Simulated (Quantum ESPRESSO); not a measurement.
# ZnSe (Stilleite) under uniaxial strain along [100]

How do the gap, the valleys and the masses of ZnSe (Stilleite) change under stress along [100]? The cell was relaxed beforehand at this level; its volume lies 3.5 % over that of the starting entry.

Main program and level: Quantum ESPRESSO 7.5; DFT PBE, spin-orbit coupling, plane waves, PseudoDojo fully relativistic norm-conserving pseudopotentials, table fr-pbe-0.4-standard.

This is a report of a sequence of runs, with most program output left out.

## 1. Set-up

It takes space group F-43m (No. 216, cubic). The conventional cell has a = 5.732 Å, b = 5.732 Å, c = 5.732 Å, α = 90.00°, β = 90.00°, γ = 90.00°. Nearest to Zn lie 4 Se at 2.48 Å. Nearest to Se lie 4 Zn at 2.48 Å. Farther neighbours and most contacts between anions are not listed.

## 2. Ground state

The ground state of the cell from which the strained cells are made.

Contents of scf.in:

```
&control
   calculation = 'scf'
   prefix = 'x'
   outdir = './tmp'
   pseudo_dir = './pseudo'
   tprnfor = .true.
   tstress = .true.
/
&system
   ibrav = 0
   nat = 2
   ntyp = 2
   ecutwfc = 86.0
   occupations = 'fixed'
   nbnd = 40
   noncolin = .true.
   lspinorb = .true.
/
&electrons
   conv_thr = 1.0d-12
   mixing_beta = 0.7
   electron_maxstep = 100
/
ATOMIC_SPECIES
 Zn     65.3800  Zn.upf
 Se     78.9710  Se.upf
CELL_PARAMETERS angstrom
     0.000000000    2.866109045    2.866109045
     2.866109045    0.000000000    2.866109045
     2.866109045    2.866109045    0.000000000
ATOMIC_POSITIONS crystal
 Zn     0.000000000   0.000000000   0.000000000
 Se     0.750000000   0.750000000   0.750000000
K_POINTS automatic
 6 6 6 0 0 0
```

The run is started by

```sh
$ OMP_NUM_THREADS=1 mpirun -n 4 pw.x -nk 4 -in scf.in > scf.out
```

The job ended after 29 s (4 MPI ranks of Arm Neoverse V2, shared host; peak memory 0.17 GiB).

Numbers from this step:

| Item | Value |
| --- | --- |
| free energy | -8987.4622 eV |
| energy per atom | -4493.7311 eV |
| volume per atom | 23.54 Å³ |
| pressure | 0.01100 GPa |
| gap on the ground-state mesh | 1.030 eV |

At this level the gap is 1.03 eV on the k-mesh of the self-consistent run, which can miss the band edges.

## 3. Cell, strain +0 %

The unstrained member of the series.

scf.in, as its differences from that of step 2:

```diff
@@ -13,4 +13,5 @@
    ecutwfc = 86.0
-   occupations = 'fixed'
-   nbnd = 40
+   occupations = 'smearing'
+   smearing = 'gaussian'
+   degauss = 0.001
    noncolin = .true.
@@ -19,3 +20,3 @@
 &electrons
-   conv_thr = 1.0d-12
+   conv_thr = 1.0d-10
    mixing_beta = 0.7
```

Run time: 26 s. Hardware: 4 MPI ranks; peak memory 0.17 GiB; 1.7 min of CPU time.

The pressure is 0.01 GPa.

The run ends at a pressure of 0.01 GPa.

## 4. Band edges, strain +0 %

The curvature is taken from levels at small steps around each extremum, in 13 directions and at two step lengths.

Contents of bands.in:

```
&control
  verbosity = 'high'
   calculation = 'bands'
   prefix = 'x'
   outdir = './tmp'
   pseudo_dir = './pseudo'
/
&system
  nbnd = 52
   ibrav = 0
   nat = 2
   ntyp = 2
   ecutwfc = 86.0
   occupations = 'smearing'
   smearing = 'gaussian'
   degauss = 0.001
   noncolin = .true.
   lspinorb = .true.
/
&electrons
  diago_full_acc = .true.
  diago_thr_init = 1.0d-9
   conv_thr = 1.0d-10
   mixing_beta = 0.7
   electron_maxstep = 100
/
ATOMIC_SPECIES
 Zn     65.3800  Zn.upf
 Se     78.9710  Se.upf
CELL_PARAMETERS angstrom
     0.000000000    2.866109045    2.866109045
     2.866109045    0.000000000    2.866109045
     2.866109045    2.866109045    0.000000000
ATOMIC_POSITIONS crystal
 Zn     0.000000000   0.000000000   0.000000000
 Se     0.750000000   0.750000000   0.750000000
K_POINTS crystal
 106
   0.000000000  0.000000000  0.000000000 1
   0.000000000  0.003649243  0.003649243 1
   0.003649243  0.000000000  0.003649243 1
   0.003649243  0.003649243  0.000000000 1
   0.002580405  0.002580405  0.005160809 1
  -0.002580405  0.002580405  0.000000000 1
   0.002580405  0.005160809  0.002580405 1
  -0.002580405  0.000000000  0.002580405 1
      [... 98 more points cut here ...]
```

The run is started by

```sh
$ OMP_NUM_THREADS=1 mpirun -n 4 pw.x -nk 4 -in bands.in > bands.out
```

Elapsed: 1.7 min, on 4 MPI ranks; peak memory 0.1 GiB.

Principal masses from central differences at 0.008 and 0.03 1/Å; none where several bands meet, where no mass tensor could be fitted or where the gap at the point is too small for a parabola; 0.04 and 0.08 1/Å away from Γ, extrapolated to zero step, since the plane-wave count jumps with k. Band extrema:

| band | point | k1 | k2 | k3 | valleys in the zone | degeneracy | E - E_VBM (eV) | direct gap there (eV) | m1 (m_e) | m2 (m_e) | m3 (m_e) | DOS mass of one valley (m_e) | conductivity mass (m_e) | non-parabolicity (1/eV) |
| --- | --- | --- | --- | --- | --- | --- | --- | --- | --- | --- | --- | --- | --- | --- |
| conduction | Γ | 0 | 0 | 0 | 1 | 2 | 1.03 | 1.03 | 0.0875 | 0.0875 | 0.0875 | 0.0875 | 0.0875 | 0.92 |
| valence | Γ | 0 | 0 | 0 | 1 | 4 | 0 | 1.03 | - | - | - | - | - | - |

The gap is 1.030 eV.

## 5. Cell, strain -0.5 %

The strain along the axis is imposed. The two axes across it are adjusted in a few runs until their stresses vanish, with the ions relaxed where symmetry leaves them free; the last run is shown.

The cell differs from the one that the last finished run ended in (α 60.0 → 60.2°; other edges change by under 0.2 %).

scf.in, as its differences from that of step 3:

```diff
@@ -28,5 +28,5 @@
 CELL_PARAMETERS angstrom
-     0.000000000    2.866109045    2.866109045
-     2.866109045    0.000000000    2.866109045
-     2.866109045    2.866109045    0.000000000
+     0.000000000    2.871011094    2.872127675
+     2.851778500    0.000000000    2.872127675
+     2.851778500    2.871011094    0.000000000
 ATOMIC_POSITIONS crystal
```

The run is started by

```sh
$ OMP_NUM_THREADS=1 mpirun -n 4 pw.x -nk 4 -in scf.in > scf.out
```

Run time: 75 s. Hardware: 4 MPI ranks; peak memory 0.21 GiB; 4.9 min of CPU time.

With a free strain of +0.17 % and +0.21 %, built into this cell, the stress on the free axes is gone.

## 6. Band edges, strain -0.5 %

Contents of bands.in:

```
&control
  verbosity = 'high'
   calculation = 'bands'
   prefix = 'x'
   outdir = './tmp'
   pseudo_dir = './pseudo'
/
&system
  nbnd = 52
   ibrav = 0
   nat = 2
   ntyp = 2
   ecutwfc = 86.0
   occupations = 'smearing'
   smearing = 'gaussian'
   degauss = 0.001
   noncolin = .true.
   lspinorb = .true.
/
&electrons
  diago_full_acc = .true.
  diago_thr_init = 1.0d-9
   conv_thr = 1.0d-10
   mixing_beta = 0.7
   electron_maxstep = 100
/
ATOMIC_SPECIES
 Zn     65.3800  Zn.upf
 Se     78.9710  Se.upf
CELL_PARAMETERS angstrom
     0.000000000    2.871011094    2.872127675
     2.851778500    0.000000000    2.872127675
     2.851778500    2.871011094    0.000000000
ATOMIC_POSITIONS crystal
 Zn     0.000000000   0.000000000   0.000000000
 Se     0.750000000   0.750000000   0.750000000
K_POINTS crystal
 106
   0.000000000  0.000000000  0.000000000 1
   0.000000000  0.003630997  0.003630997 1
   0.003655485  0.000000000  0.003655485 1
   0.003656907  0.003656907  0.000000000 1
   0.002584818  0.002567503  0.005152321 1
  -0.002584818  0.002567503 -0.000017315 1
   0.002585823  0.005153326  0.002567503 1
  -0.002585823 -0.000018321  0.002567503 1
      [... 98 more points cut here ...]
```

The run is started by

```sh
$ OMP_NUM_THREADS=1 mpirun -n 4 pw.x -nk 4 -in bands.in > bands.out
```

The job ended after 1.7 min (4 MPI ranks; peak memory 0.15 GiB; 6.9 min of CPU time).

Principal masses from central differences at 0.008 and 0.03 1/Å; none where several bands meet, where no mass tensor could be fitted or where the gap at the point is too small for a parabola; 0.04 and 0.08 1/Å away from Γ, extrapolated to zero step, since the plane-wave count jumps with k; none for the valence maximum, since another band lies close below it and the curvature changes within a few kT or between the two step lengths. Band extrema:

| band | point | k1 | k2 | k3 | valleys in the zone | degeneracy | E - E_VBM (eV) | direct gap there (eV) | m1 (m_e) | m2 (m_e) | m3 (m_e) | DOS mass of one valley (m_e) | conductivity mass (m_e) | non-parabolicity (1/eV) |
| --- | --- | --- | --- | --- | --- | --- | --- | --- | --- | --- | --- | --- | --- | --- |
| conduction | Γ | 0 | 0 | 0 | 1 | 2 | 1.026 | 1.026 | 0.0873 | 0.088 | 0.088 | 0.0877 | 0.0877 | 0.91 |
| valence | Γ | 0 | 0 | 0 | 1 | 2 | 0 | 1.026 | - | - | - | - | - | - |

The gap is 1.026 eV, -4 meV against the first member of the series.

## 7. Cell, strain +0.5 %

The cell differs from the one that the last finished run ended in (a 4.061 → 4.046 Å, b 4.047 → 4.060 Å, c 4.047 → 4.060 Å, α 60.2 → 59.8°, β 59.9 → 60.1°, γ 59.9 → 60.1°).

scf.in, as its differences from that of step 5:

```diff
@@ -28,5 +28,5 @@
 CELL_PARAMETERS angstrom
-     0.000000000    2.871011094    2.872127675
-     2.851778500    0.000000000    2.872127675
-     2.851778500    2.871011094    0.000000000
+     0.000000000    2.861751929    2.860783684
+     2.880439590    0.000000000    2.860783684
+     2.880439590    2.861751929    0.000000000
 ATOMIC_POSITIONS crystal
```

The run is started by

```sh
$ OMP_NUM_THREADS=1 mpirun -n 4 pw.x -nk 4 -in scf.in > scf.out
```

Run time: 75 s. Hardware: 4 MPI ranks; peak memory 0.21 GiB; 5 min of CPU time.

With a free strain of -0.15 % and -0.19 %, built into this cell, the stress on the free axes is gone.

## 8. Band edges, strain +0.5 %

Contents of bands.in:

```
&control
  verbosity = 'high'
   calculation = 'bands'
   prefix = 'x'
   outdir = './tmp'
   pseudo_dir = './pseudo'
/
&system
  nbnd = 52
   ibrav = 0
   nat = 2
   ntyp = 2
   ecutwfc = 86.0
   occupations = 'smearing'
   smearing = 'gaussian'
   degauss = 0.001
   noncolin = .true.
   lspinorb = .true.
/
&electrons
  diago_full_acc = .true.
  diago_thr_init = 1.0d-9
   conv_thr = 1.0d-10
   mixing_beta = 0.7
   electron_maxstep = 100
/
ATOMIC_SPECIES
 Zn     65.3800  Zn.upf
 Se     78.9710  Se.upf
CELL_PARAMETERS angstrom
     0.000000000    2.861751929    2.860783684
     2.880439590    0.000000000    2.860783684
     2.880439590    2.861751929    0.000000000
ATOMIC_POSITIONS crystal
 Zn     0.000000000   0.000000000   0.000000000
 Se     0.750000000   0.750000000   0.750000000
K_POINTS crystal
 106
   0.000000000  0.000000000  0.000000000 1
   0.000000000  0.003667490  0.003667490 1
   0.003643696  0.000000000  0.003643696 1
   0.003642463  0.003642463  0.000000000 1
   0.002576482  0.002593307  0.005169789 1
  -0.002576482  0.002593307  0.000016825 1
   0.002575610  0.005168917  0.002593307 1
  -0.002575610  0.000017697  0.002593307 1
      [... 98 more points cut here ...]
```

The run is started by

```sh
$ OMP_NUM_THREADS=1 mpirun -n 4 pw.x -nk 4 -in bands.in > bands.out
```

Elapsed: 93 s, on 4 MPI ranks; peak memory 0.15 GiB.

Principal masses from central differences at 0.008 and 0.03 1/Å; none where several bands meet, where no mass tensor could be fitted or where the gap at the point is too small for a parabola; 0.04 and 0.08 1/Å away from Γ, extrapolated to zero step, since the plane-wave count jumps with k; none for the valence maximum, since another band lies close below it and the curvature changes within a few kT or between the two step lengths. Band extrema:

```
      band  point  k1  k2  k3  valleys in the zone  degeneracy  E - E_VBM (eV)  direct gap there (eV)  m1 (m_e)  m2 (m_e)  m3 (m_e)  DOS mass of one valley (m_e)  conductivity mass (m_e)  non-parabolicity (1/eV)
conduction      Γ   0   0   0                    1           2           1.015                  1.015    0.0869    0.0869    0.0876                        0.0872                   0.0872                     0.92
   valence      Γ   0   0   0                    1           2               0                  1.015         -         -         -                             -                        -                        -
```

The gap is 1.015 eV, -15 meV against the first member of the series.

## 9. Cell, strain -1 %

The cell differs from the one that the last finished run ended in (a 4.046 → 4.068 Å, b 4.060 → 4.041 Å, c 4.060 → 4.040 Å, α 59.8 → 60.5°, β 60.1 → 59.8°, γ 60.1 → 59.8°).

scf.in, as its differences from that of step 7:

```diff
@@ -28,5 +28,5 @@
 CELL_PARAMETERS angstrom
-     0.000000000    2.861751929    2.860783684
-     2.880439590    0.000000000    2.860783684
-     2.880439590    2.861751929    0.000000000
+     0.000000000    2.876388124    2.877081683
+     2.837447955    0.000000000    2.877081683
+     2.837447955    2.876388124    0.000000000
 ATOMIC_POSITIONS crystal
```

The run is started by

```sh
$ OMP_NUM_THREADS=1 mpirun -n 4 pw.x -nk 4 -in scf.in > scf.out
```

Run time: 75 s. Hardware: 4 MPI ranks; peak memory 0.22 GiB; 5 min of CPU time.

With a free strain of +0.36 % and +0.38 %, built into this cell, the stress on the free axes is gone.

## 10. Band edges, strain -1 %

Contents of bands.in:

```
&control
  verbosity = 'high'
   calculation = 'bands'
   prefix = 'x'
   outdir = './tmp'
   pseudo_dir = './pseudo'
/
&system
  nbnd = 52
   ibrav = 0
   nat = 2
   ntyp = 2
   ecutwfc = 86.0
   occupations = 'smearing'
   smearing = 'gaussian'
   degauss = 0.001
   noncolin = .true.
   lspinorb = .true.
/
&electrons
  diago_full_acc = .true.
  diago_thr_init = 1.0d-9
   conv_thr = 1.0d-10
   mixing_beta = 0.7
   electron_maxstep = 100
/
ATOMIC_SPECIES
 Zn     65.3800  Zn.upf
 Se     78.9710  Se.upf
CELL_PARAMETERS angstrom
     0.000000000    2.876388124    2.877081683
     2.837447955    0.000000000    2.877081683
     2.837447955    2.876388124    0.000000000
ATOMIC_POSITIONS crystal
 Zn     0.000000000   0.000000000   0.000000000
 Se     0.750000000   0.750000000   0.750000000
K_POINTS crystal
 106
   0.000000000  0.000000000  0.000000000 1
   0.000000000  0.003612751  0.003612751 1
   0.003662331  0.000000000  0.003662331 1
   0.003663214  0.003663214  0.000000000 1
   0.002589659  0.002554601  0.005144260 1
  -0.002589659  0.002554601 -0.000035058 1
   0.002590284  0.005144884  0.002554601 1
  -0.002590284 -0.000035683  0.002554601 1
      [... 98 more points cut here ...]
```

The run is started by

```sh
$ OMP_NUM_THREADS=1 mpirun -n 4 pw.x -nk 4 -in bands.in > bands.out
```

It took 1.7 min on 4 MPI ranks; peak memory 0.15 GiB; 6.7 min of CPU time.

Principal masses from central differences at 0.008 and 0.03 1/Å; none where several bands meet, where no mass tensor could be fitted or where the gap at the point is too small for a parabola; 0.04 and 0.08 1/Å away from Γ, extrapolated to zero step, since the plane-wave count jumps with k; none for the valence maximum, since another band lies close below it and the curvature changes within a few kT or between the two step lengths. Band extrema:

```csv
band,point,k1,k2,k3,valleys in the zone,degeneracy,E - E_VBM (eV),direct gap there (eV),m1 (m_e),m2 (m_e),m3 (m_e),DOS mass of one valley (m_e),conductivity mass (m_e),non-parabolicity (1/eV)
conduction,Γ,0,0,0,1,2,1.022,1.022,0.0871,0.0884,0.0885,0.088,0.088,0.91
valence,Γ,0,0,0,1,2,0,1.022,-,-,-,-,-,-
```

The gap is 1.022 eV, -8 meV against the first member of the series.

## 11. Cell, strain +1 %

The cell differs from the one that the last finished run ended in (a 4.068 → 4.039 Å, b 4.041 → 4.066 Å, c 4.040 → 4.067 Å, α 60.5 → 59.6°, β 59.8 → 60.2°, γ 59.8 → 60.2°).

scf.in, as its differences from that of step 9:

```diff
@@ -28,5 +28,5 @@
 CELL_PARAMETERS angstrom
-     0.000000000    2.876388124    2.877081683
-     2.837447955    0.000000000    2.877081683
-     2.837447955    2.876388124    0.000000000
+     0.000000000    2.856671680    2.855884109
+     2.894770135    0.000000000    2.855884109
+     2.894770135    2.856671680    0.000000000
 ATOMIC_POSITIONS crystal
```

The run is started by

```sh
$ OMP_NUM_THREADS=1 mpirun -n 4 pw.x -nk 4 -in scf.in > scf.out
```

Run time: 75 s. Hardware: 4 MPI ranks; peak memory 0.22 GiB; 5 min of CPU time.

With a free strain of -0.33 % and -0.36 %, built into this cell, the stress on the free axes is gone.

## 12. Band edges, strain +1 %

Contents of bands.in:

```
&control
  verbosity = 'high'
   calculation = 'bands'
   prefix = 'x'
   outdir = './tmp'
   pseudo_dir = './pseudo'
/
&system
  nbnd = 52
   ibrav = 0
   nat = 2
   ntyp = 2
   ecutwfc = 86.0
   occupations = 'smearing'
   smearing = 'gaussian'
   degauss = 0.001
   noncolin = .true.
   lspinorb = .true.
/
&electrons
  diago_full_acc = .true.
  diago_thr_init = 1.0d-9
   conv_thr = 1.0d-10
   mixing_beta = 0.7
   electron_maxstep = 100
/
ATOMIC_SPECIES
 Zn     65.3800  Zn.upf
 Se     78.9710  Se.upf
CELL_PARAMETERS angstrom
     0.000000000    2.856671680    2.855884109
     2.894770135    0.000000000    2.855884109
     2.894770135    2.856671680    0.000000000
ATOMIC_POSITIONS crystal
 Zn     0.000000000   0.000000000   0.000000000
 Se     0.750000000   0.750000000   0.750000000
K_POINTS crystal
 106
   0.000000000  0.000000000  0.000000000 1
   0.000000000  0.003685736  0.003685736 1
   0.003637227  0.000000000  0.003637227 1
   0.003636225  0.003636225  0.000000000 1
   0.002571908  0.002606209  0.005178117 1
  -0.002571908  0.002606209  0.000034301 1
   0.002571199  0.005177408  0.002606209 1
  -0.002571199  0.000035010  0.002606209 1
      [... 98 more points cut here ...]
```

The run is started by

```sh
$ OMP_NUM_THREADS=1 mpirun -n 4 pw.x -nk 4 -in bands.in > bands.out
```

It took 91 s on 4 MPI ranks; peak memory 0.15 GiB; 6.1 min of CPU time.

Principal masses from central differences at 0.008 and 0.03 1/Å; none where several bands meet, where no mass tensor could be fitted or where the gap at the point is too small for a parabola; 0.04 and 0.08 1/Å away from Γ, extrapolated to zero step, since the plane-wave count jumps with k; none for the valence maximum, since another band lies close below it and the curvature changes within a few kT or between the two step lengths. Band extrema:

```csv
band,point,k1,k2,k3,valleys in the zone,degeneracy,E - E_VBM (eV),direct gap there (eV),m1 (m_e),m2 (m_e),m3 (m_e),DOS mass of one valley (m_e),conductivity mass (m_e),non-parabolicity (1/eV)
conduction,Γ,0,0,0,1,2,1,1,0.0863,0.0864,0.0877,0.0868,0.0868,0.93
valence,Γ,0,0,0,1,2,0,1,-,-,-,-,-,-
```

The gap is 1.000 eV, -29 meV against the first member of the series.

## 13. Cell, strain -2 %

The cell differs from the one that the last finished run ended in (a 4.039 → 4.083 Å, b 4.066 → 4.028 Å, c 4.067 → 4.028 Å, α 59.6 → 60.9°, β 60.2 → 59.5°, γ 60.2 → 59.5°).

scf.in, as its differences from that of step 11:

```diff
@@ -28,5 +28,5 @@
 CELL_PARAMETERS angstrom
-     0.000000000    2.856671680    2.855884109
-     2.894770135    0.000000000    2.855884109
-     2.894770135    2.856671680    0.000000000
+     0.000000000    2.887233875    2.887378796
+     2.808786864    0.000000000    2.887378796
+     2.808786864    2.887233875    0.000000000
 ATOMIC_POSITIONS crystal
```

The run is started by

```sh
$ OMP_NUM_THREADS=1 mpirun -n 4 pw.x -nk 4 -in scf.in > scf.out
```

The job ended after 74 s (4 MPI ranks; peak memory 0.21 GiB; 4.9 min of CPU time).

With a free strain of +0.74 % and +0.74 %, built into this cell, the stress on the free axes is gone.

## 14. Band edges, strain -2 %

Contents of bands.in:

```
&control
  verbosity = 'high'
   calculation = 'bands'
   prefix = 'x'
   outdir = './tmp'
   pseudo_dir = './pseudo'
/
&system
  nbnd = 52
   ibrav = 0
   nat = 2
   ntyp = 2
   ecutwfc = 86.0
   occupations = 'smearing'
   smearing = 'gaussian'
   degauss = 0.001
   noncolin = .true.
   lspinorb = .true.
/
&electrons
  diago_full_acc = .true.
  diago_thr_init = 1.0d-9
   conv_thr = 1.0d-10
   mixing_beta = 0.7
   electron_maxstep = 100
/
ATOMIC_SPECIES
 Zn     65.3800  Zn.upf
 Se     78.9710  Se.upf
CELL_PARAMETERS angstrom
     0.000000000    2.887233875    2.887378796
     2.808786864    0.000000000    2.887378796
     2.808786864    2.887233875    0.000000000
ATOMIC_POSITIONS crystal
 Zn     0.000000000   0.000000000   0.000000000
 Se     0.750000000   0.750000000   0.750000000
K_POINTS crystal
 106
   0.000000000  0.000000000  0.000000000 1
   0.000000000  0.003576259  0.003576259 1
   0.003676140  0.000000000  0.003676140 1
   0.003676325  0.003676325  0.000000000 1
   0.002599424  0.002528797  0.005128220 1
  -0.002599424  0.002528797 -0.000070627 1
   0.002599554  0.005128351  0.002528797 1
  -0.002599554 -0.000070758  0.002528797 1
      [... 98 more points cut here ...]
```

The run is started by

```sh
$ OMP_NUM_THREADS=1 mpirun -n 4 pw.x -nk 4 -in bands.in > bands.out
```

Run time: 93 s. Hardware: 4 MPI ranks; peak memory 0.15 GiB.

Principal masses from central differences at 0.008 and 0.03 1/Å; none where several bands meet, where no mass tensor could be fitted or where the gap at the point is too small for a parabola; 0.04 and 0.08 1/Å away from Γ, extrapolated to zero step, since the plane-wave count jumps with k; none for the valence maximum, since another band lies close below it and the curvature changes within a few kT or between the two step lengths. Band extrema:

| band | point | k1 | k2 | k3 | valleys in the zone | degeneracy | E - E_VBM (eV) | direct gap there (eV) | m1 (m_e) | m2 (m_e) | m3 (m_e) | DOS mass of one valley (m_e) | conductivity mass (m_e) | non-parabolicity (1/eV) |
| --- | --- | --- | --- | --- | --- | --- | --- | --- | --- | --- | --- | --- | --- | --- |
| conduction | Γ | 0 | 0 | 0 | 1 | 2 | 1.012 | 1.012 | 0.0866 | 0.0893 | 0.0893 | 0.0884 | 0.0884 | 0.9 |
| valence | Γ | 0 | 0 | 0 | 1 | 2 | 0 | 1.012 | - | - | - | - | - | - |

The gap is 1.012 eV, -18 meV against the first member of the series.

(Continued in part 2 of 2.)

[Launcher and loader lines and one remark on files are left out of these logs.]

[Logs are printed without paths, hosts, clocks, repeated set-up lines and the standing remarks that a program may print on its own settings, such as how far it seeks lower states.]

[Hosts, paths, dates, database ids (printed as entryN), source tags and the programs' standing remarks are cut or masked in the printed files.]
